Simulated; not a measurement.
# CaSi2 with P on a Si site: unfolded bands

Wanted: the spectral function A(k,E) of CaSi2 with P on a Si site along the parent's path.

Program: an electronic-structure code. Level of theory: DFT, PBEsol, plane-wave PAW, default files, scalar-relativistic. Results are calculated unless marked as measured.

## Step 1: The host crystal

It takes space group R-3m (No. 166, trigonal). The conventional cell has a = 3.838 Å, b = 3.838 Å, c = 15.836 Å, α = 90.00°, β = 90.00°, γ = 120.00°. Nearest to Ca lie 8 Si at 3.10 to 3.12 Å. Nearest to Si lie 3 Si at 2.41 Å and 4 Ca at 3.10 to 3.12 Å. Farther neighbours are not listed.

## Step 2: The host crystal

The perfect host is the reference for the supercell.

The input, input.yaml:

```yaml
crystal:
  lattice:
    - [1.9191307342, 1.108010646, 5.2785132902]
    - [-1.9191307342, 1.108010646, 5.2785132902]
    - [0.0, -2.216021292, 5.2785132902]
  atoms:
    - { symbol: Ca, position: [0.0, 0.0, 0.0] }
    - { symbol: Si, position: [0.19683955, 0.19683955, 0.19683955] }
    - { symbol: Si, position: [0.80316045, 0.80316045, 0.80316045] }
kpoints:
  mp_grid: { grid: [8, 8, 8] }
scf:
  occupations: { method: fermi_dirac, width: 0.05 }
  n_extra_bands: 4
hamiltonian:
  xc: pbesol
  pseudopotentials: { kind: paw }
output:
  forces: true
  stress: true
```

Started as:

```bash
$ dft run input.yaml --threads 4 --pin off --max-ram 12288MiB --backend cpu --events-out ev --progress --plain --runs-dir out
```

Numbers of over 12 decimals in the logs are rounded to 6 here.

The log of the run:

```text
basis.fft_grid_basis auto: the FFT boxes are laid along the combinations [[1, 0, -1], [0, 1, -1], [0, 0, 1]] of the cell's own vectors, 3.838, 3.838 and 5.725 Å long. The dense box has 27×27×40 points. Along the cell's own vectors, as sized, it would have 40×40×40, 2.19 times as many. Of the 12 symmetry operations that the crystal satisfies within crystal.symmetry.tolerance (time reversal apart; of a slab, those that [...]
scf.n_extra_bands = 4 over 9 filled bands (N_el = 18.0): the run solves 13 bands
Engine: dft, x86_64-unknown-linux-gnu
Pseudopotentials: kind: paw
Pseudopotential: Ca, paw, valence charge 10, recommended cutoff 420 eV (normal), Ca.paw
Pseudopotential: Si, paw, valence charge 4, recommended cutoff 420 eV (normal), Si.paw
Functional definition: PBEsol
  exchange = pbesol_x
  correlation = pbesol_c
Crystal: 3 atoms, lattice volume = 67.346 Å³
Basis set: ecut = 420 eV, 1325 PW (Γ), FFT grids on a1−a3, a2−a3, a3, exchange–correlation on 54×54×80 points (8 copies of the dense FFT grid, shifted against one another)
Bands: 13, of which v1, the nominal top of the filled ones, is band 9 counted from 1 (8 counted from 0)
Symmetry: 12 space group operations
Space group: R-3m (ITA 166), of the structure as read, at distance tolerance 4.1e-5 Å
k-points: 65 of 512
Non-local potential: Ca, projectors of the file, l = 0: 3, l = 1: 2, l = 2: 2
Non-local potential: Si, projectors of the file, l = 0: 2, l = 1: 2, l = 2: 2
PAW form: soft (Blöchl's): semilocal exchange-correlation on the pseudo side does not see the compensation charge
PAW frozen core: Ca, regenerated for the run's functional, and the local potential with it (the file was generated under x = pbe(κ = 0.804, μ = 0.219515), c = pbe(β = 0.066725))
PAW frozen core: Si, regenerated for the run's functional, and the local potential with it (the file was generated under x = pbe(κ = 0.804, μ = 0.219515), c = pbe(β = 0.066725))
PAW one-centre angular grid: Ca, 110 points (default); XC on 64 Gauss nodes
PAW one-centre angular grid: Si, 110 points (default); XC on 64 Gauss nodes
Initial density: superposition of atomic densities (neutral atoms: chi_scale 0, normalization atom), corrected by the library's trained network
Initial wavefunctions: pseudopotential atomic-orbital guess
Functional: x = pbesol(κ = 0.804, μ = 0.123457), c = pbesol(β = 0.046)
SCF iter   1: F=—  HF=-3037.960246 eV  |F-HF|=—  |Δ(HF+E_count)|=         —  Δρ=2.46e-3  dr2=3.91e-3  ethr=1.77e-3  ⟨swp⟩=7.5  Hψ=6246  notcnv=0
preconditioner: auto → Kerker (q_TF=auto, 2.190 Å⁻¹)  [metal: Δε(μ)=0.027 eV  Ē_g=6.848 eV  σ=0.050 eV  W_gap=0.13  n_scr=14 (ndim 8)  ℏωp=14.3 eV  f_vac=0.000  D(μ)=0.91/eV (n_scr^D=2)]
SCF iter   2: F=—  HF=-3037.959896 eV  |F-HF|=—  |Δ(HF+E_count)|=   3.50e-4  Δρ=1.44e-3  dr2=1.44e-3  ethr=2.17e-5  ⟨swp⟩=2.2  Hψ=1681  notcnv=0
SCF iter   3: F=—  HF=-3037.959733 eV  |F-HF|=—  |Δ(HF+E_count)|=   1.63e-4  Δρ=2.58e-4  dr2=9.36e-5  ethr=8.02e-6  ⟨swp⟩=2.0  Hψ=1403  notcnv=0
SCF iter   4: F=—  HF=-3037.959725 eV  |F-HF|=—  |Δ(HF+E_count)|=   7.60e-6  Δρ=1.03e-4  dr2=2.14e-5  ethr=5.20e-7  ⟨swp⟩=1.8  Hψ=1040  notcnv=0
SCF iter   5: F=—  HF=-3037.959723 eV  |F-HF|=—  |Δ(HF+E_count)|=   2.84e-6  Δρ=2.12e-5  dr2=7.32e-7  ethr=1.19e-7  ⟨swp⟩=2.0  Hψ=1050  notcnv=0
SCF iter   6: F=-3037.959722 eV  HF=-3037.959722 eV  |F-HF|=3.27e-8  |Δ(HF+E_count)|=   6.15e-8  Δρ=5.38e-6  dr2=5.69e-8  ethr=5.56e-10  ⟨swp⟩=4.2  Hψ=2834  notcnv=0
SCF 1 converged in 6 iterations: F = -3037.959722 eV  dr2 = 5.69e-8
  greatest PAW one-centre occupation: 0.995 electrons in one spin orbital (limit 2), on the Ca atom at site 0 (counted from 0), in its partial waves of l = 0
SCF converged after 6 iterations
Free energy (F): -3037.959722 eV
Harris-Foulkes:  -3037.959722 eV  (|F-HF|=3.27e-8)
Internal energy: -3037.952440 eV  (E = F + TS)
E sigma→0 (E₀):  -3037.956081 eV
Entropy (-TS):   -0.007283 eV (-2.428 meV/atom)
Fermi energy:    7.234767 eV
--- Per-component energies (eV) ---
  E_band       = -128.079217
  E_kinetic    = 358.131028
  E_local      = -839.947667  (includes V_loc(G=0)·N_el)
  E_nonlocal   = 116.352308
  E_hartree    = 285.471561
  E_xc         = -245.217513
  E_vxc        = -264.032034  (∫ρ·V_xc dr)
  E_paw        = -1834.427252  (= ΣΔE_a)
  E_vpaw       = -69.529434  (= ΣTr[D̂ρ^β])
  E_aug_tail   = 0.000007  (compensation charges beyond the density's cutoff)
  E_ewald      = -878.496827
  E_core_change = 0.181916  (= ΣΔE_core)
  E_smearing   = -0.007283  (= −TS)
  E_closure    = -0.000000  (closes the sum)
  Σ components = -3037.959722   (vs F -3037.959722, Δ=0.00e0)
--- Forces (eV/Å), atoms counted from 1 ---
  atom   1  Ca     0.00000000     0.00000000    -0.00000000
  atom   2  Si     0.00000000     0.00000000     0.07265715
  atom   3  Si    -0.00000000    -0.00000000    -0.07265715
  max |Σ_I F_I| component: 0.00e0 eV/Å
--- Stress (GPa, compression-positive) ---
       -1.403023      -0.000000      -0.000000
       -0.000000      -1.403023       0.000000
       -0.000000       0.000000      -1.669121
  P = ⅓ Tr σ = -1.4917 GPa (-14.917 kbar)
```

Wall time 0.69 s (4 threads of Intel Xeon Platinum 8488C (Sapphire Rapids), shared host); peak memory 0.42 GiB.

Numbers from this step:

* free energy: -3037.9597 eV
* energy at zero smearing: -3037.9561 eV
* smearing term TS: 0.007283 eV
* Fermi energy: 7.235 eV
* symmetry operations: 12
* pressure: -1.492 GPa

The run ends at a pressure of -1.49 GPa, with forces up to 0.073 eV/Å.

## Step 3: Relaxing the atoms

System of this step: Ca8Si15P. The cell holds 24 atoms: 8 Ca, 15 Si and 1 P. Its edges and angles: a = 6.648 Å, b = 9.576 Å, c = 9.576 Å, α = 73.4°, β = 103.4°, γ = 76.6°. It derives from CaSi2. How the cell was made: dopant; site: Si; dopant: P. Nearest the centre at fractional (0.197, 0.205, 0.795): P11 at 0.00 Å, Si19 at 2.41 Å, Si22 at 2.41 Å, Si20 at 2.41 Å, Ca7 at 3.10 Å, Ca8 at 3.10 Å, Ca2 at 3.10 Å, Ca3 at 3.12 Å.

Atoms near a foreign or missing neighbour move off the ideal sites, so they are relaxed first.

The input, input.yaml:

```yaml
crystal:
  lattice:
    - [0.0, 6.648063876, 0.0]
    - [-7.6765229368, 2.216021292, -5.2785132902]
    - [-7.6765229368, -2.216021292, 5.2785132902]
  atoms:
    - { symbol: Ca, position: [0.0, 0.75, 0.75] }
    - { symbol: Ca, position: [0.5, 0.875, 0.875] }
    - { symbol: Ca, position: [0.0, 0.5, 0.5] }
    - { symbol: Ca, position: [0.5, 0.625, 0.625] }
    - { symbol: Ca, position: [0.0, 0.25, 0.25] }
    - { symbol: Ca, position: [0.5, 0.375, 0.375] }
    - { symbol: Ca, position: [0.0, 0.0, 0.0] }
    - { symbol: Ca, position: [0.5, 0.125, 0.125] }
    - { symbol: Si, position: [0.19683955, 0.454740675, 0.045259325] }
    - { symbol: Si, position: [0.69683955, 0.579740675, 0.170259325] }
    - { symbol: P, position: [0.19683955, 0.204740675, 0.795259325] }
    - { symbol: Si, position: [0.69683955, 0.329740675, 0.920259325] }
    - { symbol: Si, position: [0.19683955, 0.954740675, 0.545259325] }
    - { symbol: Si, position: [0.69683955, 0.079740675, 0.670259325] }
    - { symbol: Si, position: [0.19683955, 0.704740675, 0.295259325] }
    - { symbol: Si, position: [0.69683955, 0.829740675, 0.420259325] }
    - { symbol: Si, position: [0.80316045, 0.545259325, 0.954740675] }
    - { symbol: Si, position: [0.30316045, 0.670259325, 0.079740675] }
    - { symbol: Si, position: [0.80316045, 0.295259325, 0.704740675] }
    - { symbol: Si, position: [0.30316045, 0.420259325, 0.829740675] }
    - { symbol: Si, position: [0.80316045, 0.045259325, 0.454740675] }
    - { symbol: Si, position: [0.30316045, 0.170259325, 0.579740675] }
    - { symbol: Si, position: [0.80316045, 0.795259325, 0.204740675] }
    - { symbol: Si, position: [0.30316045, 0.920259325, 0.329740675] }
kpoints:
  mp_grid: { grid: [6, 4, 4] }
scf:
  occupations: { method: fermi_dirac, width: 0.05 }
  n_extra_bands: 25
hamiltonian:
  xc: pbesol
  pseudopotentials: { kind: paw }
output:
  forces: true
relax:
  f_tol: 0.04
  max_steps: 40
```

The log of the run:

```text
[...]
Crystal: 24 atoms, lattice volume = 538.767 Å³
Basis set: ecut = 420 eV, 10503 PW (Γ), exchange–correlation on 90×144×144 points (8 copies of the dense FFT grid, shifted against one another)
Bands: 98, of which v1, the nominal top of the filled ones, is band 73 counted from 1 (72 counted from 0)
Symmetry: 2 space group operations
[...]
k-points: 34 of 96 (time reversal used)
[...]
SCF iter   1: F=—  HF=-24422.544606 eV  |F-HF|=—  |Δ(HF+E_count)|=         —  Δρ=2.80e-3  dr2=6.17e-2  ethr=1.77e-3  ⟨swp⟩=11.2  Hψ=19359  notcnv=0  defer=137
[...]
SCF iter   6: F=-24422.532611 eV  HF=-24422.532612 eV  |F-HF|=7.88e-7  |Δ(HF+E_count)|=   8.36e-7  Δρ=7.03e-6  dr2=1.13e-6  ethr=8.40e-9  ⟨swp⟩=2.8  Hψ=10200  notcnv=0
SCF 1 converged in 6 iterations: F = -24422.532611 eV  dr2 = 1.13e-6
[...]
relax step   1: F+E_penalty+E_count = -24422.53261122 eV  Δ(F+E_penalty+E_count) = +0.000e0 eV  max|allowed force component| = 2.713e-1 eV/Å  Δτ_max = 0.0000 Å  (6 SCF iters, dr2 threshold 4.00e-5 eV, accepted)
[...]
iter 1 solved again at ethr=9.31e-6 eV; its pass at ethr=3.10e-3 eV (dr2=1.35e-2 eV) is discarded
[...]
SCF iter   5: F=-24422.568185 eV  HF=-24422.568187 eV  |F-HF|=1.39e-6  |Δ(HF+E_count)|=   6.99e-6  Δρ=1.17e-5  dr2=2.30e-6  ethr=3.17e-9  ⟨swp⟩=3.7  Hψ=11935  notcnv=0
SCF 2 converged in 5 iterations: F = -24422.568185 eV  dr2 = 2.30e-6
relax step   2: F+E_penalty+E_count = -24422.56818539 eV  Δ(F+E_penalty+E_count) = -3.557e-2 eV  max|allowed force component| = 1.091e-1 eV/Å  Δτ_max = 0.0397 Å  (5 SCF iters, dr2 threshold 4.60e-6 eV, accepted)
SCF iter   1: F=—  HF=-24422.573326 eV  |F-HF|=—  |Δ(HF+E_count)|=         —  Δρ=5.84e-4  dr2=4.74e-3  ethr=1.61e-5  ⟨swp⟩=4.0  Hψ=7063  notcnv=0  defer=375
[...]
SCF iter   6: F=-24422.571934 eV  HF=-24422.571934 eV  |F-HF|=1.89e-8  |Δ(HF+E_count)|=   3.52e-8  Δρ=2.38e-6  dr2=6.02e-8  ethr=6.90e-11  ⟨swp⟩=5.0  Hψ=10778  notcnv=0
SCF 3 converged in 6 iterations: F = -24422.571934 eV  dr2 = 6.02e-8
relax step   3: F+E_penalty+E_count = -24422.57193404 eV  Δ(F+E_penalty+E_count) = -3.749e-3 eV  max|allowed force component| = 2.574e-2 eV/Å  Δτ_max = 0.0137 Å  (6 SCF iters, accepted)
NSCF: frozen V_eff on 34 k-points
the band table was solved once a step of the walk had ended and its energy, with any forces and stress, was formed, with the checks that follow a solve (18161 applications of the Hamiltonian). They found nothing against the state; the energy, forces and stress were not computed again (output.eigenvalues in the input reference)
SCF converged after 6 iterations
Free energy (F): -24422.571934 eV
[...]
Internal energy: -24422.497913 eV  (E = F + TS)
E sigma→0 (E₀):  -24422.534923 eV
Entropy (-TS):   -0.074021 eV (-3.084 meV/atom)
Fermi energy:    7.361493 eV
[...]
--- Forces (eV/Å), atoms counted from 1 ---
  atom   1  Ca     0.00244342    -0.02320952     0.00066374
  atom   2  Ca     0.00480652     0.01906787    -0.00041517
  atom   3  Ca     0.00000000    -0.02574193    -0.00963375
  atom   4  Ca    -0.00137963     0.02142838     0.00642917
  atom   5  Ca    -0.00244342    -0.02320952     0.00066374
  atom   6  Ca     0.00137963     0.02142838     0.00642917
  atom   7  Ca     0.00000000    -0.01235069    -0.00224767
  atom   8  Ca    -0.00480652     0.01906787    -0.00041517
  atom   9  Si    -0.00163111    -0.00676136    -0.01648845
  atom  10  Si     0.00146967     0.00543439    -0.00641384
  atom  11  P      0.00000000     0.00619500    -0.00506935
  atom  12  Si    -0.00340233     0.00738973    -0.01145579
  atom  13  Si     0.00163111    -0.00676136    -0.01648845
  atom  14  Si     0.00340233     0.00738973    -0.01145579
  atom  15  Si     0.00000000    -0.00678089    -0.01329724
  atom  16  Si    -0.00146967     0.00543439    -0.00641384
  atom  17  Si    -0.00380257    -0.00718228     0.00536344
  atom  18  Si    -0.00413695     0.00841498     0.01491776
  atom  19  Si     0.00000000     0.00384450     0.00486185
  atom  20  Si     0.01209416    -0.00368731     0.01701147
  atom  21  Si     0.00380257    -0.00718228     0.00536344
  atom  22  Si    -0.01209416    -0.00368731     0.01701147
  atom  23  Si     0.00000000    -0.00696695     0.00613934
  atom  24  Si     0.00413695     0.00841498     0.01491776
  max |Σ_I F_I| component: 2.21e-5 eV/Å
--- Band table (eV; the first three rows and the last of 34) ---
  k-point 0: bands = [... 69 lower, 6.2050, 7.1103, 7.2224, 7.2267, 7.3605, 7.3899, 7.6621, 7.6895, ... 21 higher]
  k-point 1: bands = [... 69 lower, 6.1993, 6.6726, 7.1370, 7.4568, 7.5055, 7.5483, 7.5746, 8.0189, ... 21 higher]
  k-point 2: bands = [... 69 lower, 6.2645, 6.3483, 6.3575, 7.5441, 7.5668, 7.7774, 7.7819, 8.4726, ... 21 higher]
  k-point 33: bands = [... 69 lower, 6.1287, 6.5757, 6.6731, 7.1555, 7.2679, 8.0910, 8.2041, 8.2542, ... 21 higher]
--- Relaxed structure (3 steps of the walk, 3 accepted, 0 SCFs on fresh bases) ---
  F+E_penalty+E_count = -24422.57193404 eV   max|allowed force component| = 2.574e-2 eV/Å
  atoms:
    - { symbol: Ca, position: [-0.00087977, 0.748879, 0.749447] }
    - { symbol: Ca, position: [0.499250, 0.874491, 0.875285] }
    - { symbol: Ca, position: [0.000980461, 0.501148, 0.498852] }
    - { symbol: Ca, position: [0.500027, 0.625470, 0.623697] }
    - { symbol: Ca, position: [-0.00087977, 0.250553, 0.251121] }
    - { symbol: Ca, position: [0.500027, 0.376303, 0.374530] }
    - { symbol: Ca, position: [0.00175637, -0.00078495, 0.00078495] }
    - { symbol: Ca, position: [0.499250, 0.124715, 0.125509] }
    - { symbol: Si, position: [0.196405, 0.451831, 0.045887] }
    - { symbol: Si, position: [0.696981, 0.578790, 0.171036] }
    - { symbol: P, position: [0.196224, 0.206878, 0.793122] }
    - { symbol: Si, position: [0.701245, 0.325019, 0.923205] }
    - { symbol: Si, position: [0.196405, 0.954113, 0.548169] }
    - { symbol: Si, position: [0.701245, 0.076795, 0.674981] }
    - { symbol: Si, position: [0.196111, 0.704855, 0.295145] }
    - { symbol: Si, position: [0.696981, 0.828964, 0.421210] }
    - { symbol: Si, position: [0.799604, 0.545984, 0.952885] }
    - { symbol: Si, position: [0.302196, 0.671247, 0.076897] }
    - { symbol: Si, position: [0.805996, 0.295755, 0.704245] }
    - { symbol: Si, position: [0.304381, 0.419092, 0.827477] }
    - { symbol: Si, position: [0.799604, 0.047115, 0.454016] }
    - { symbol: Si, position: [0.304381, 0.172523, 0.580908] }
    - { symbol: Si, position: [0.800515, 0.797163, 0.202837] }
    - { symbol: Si, position: [0.302196, 0.923103, 0.328753] }
```

It took 77 s on 4 threads; peak memory 2.2 GiB; 5.1 min of CPU time.

This run has no spin polarisation although its electron count is odd.

Step by step:

```tsv
step	energy less that of the first step (eV)	largest force component (eV/Å)
1	0.0000	0.2713
2	-0.0356	0.1091
3	-0.0393	0.0257
```

Forces are held to the 2 operations that the run works with; a distortion that breaks them can't arise in this run.

The atoms that moved most (Å):

```tsv
atom	dx	dy	dz	length
Si12	0.014	0.012	0.040	0.044
Si14	-0.014	0.012	0.040	0.044
Si22	-0.026	0.011	-0.006	0.029
Si20	0.026	0.011	-0.006	0.029
Si13	-0.018	-0.011	0.019	0.028
Si9	0.018	-0.011	0.019	0.028
Si24	-0.014	0.002	-0.020	0.025
Si18	0.014	0.002	-0.020	0.025
```

This step gave:

```yaml
free_energy: -24422.5719 eV
energy_at_zero_smearing: -24422.5349 eV
smearing_term_ts: 0.07402 eV
fermi_energy: 7.361 eV
symmetry_operations: 2
```

The relaxation ends 1.6 meV an atom lower, with a largest force component of 0.026 eV/Å.

(Part 1 of 3 ends here.)

[Logs are printed without paths, hosts, clocks, repeated set-up lines and the standing remarks that a program may print on its own settings, such as how far it seeks lower states.]

[Hosts, paths, dates, database ids (printed as entryN), source tags and the programs' standing remarks are cut or masked in the printed files.]

[Maps of the electrostatic potential energy from the program leave out the sawtooth potential of an applied field or a dipole correction, so their vacuum need not be flat; work functions include it.]
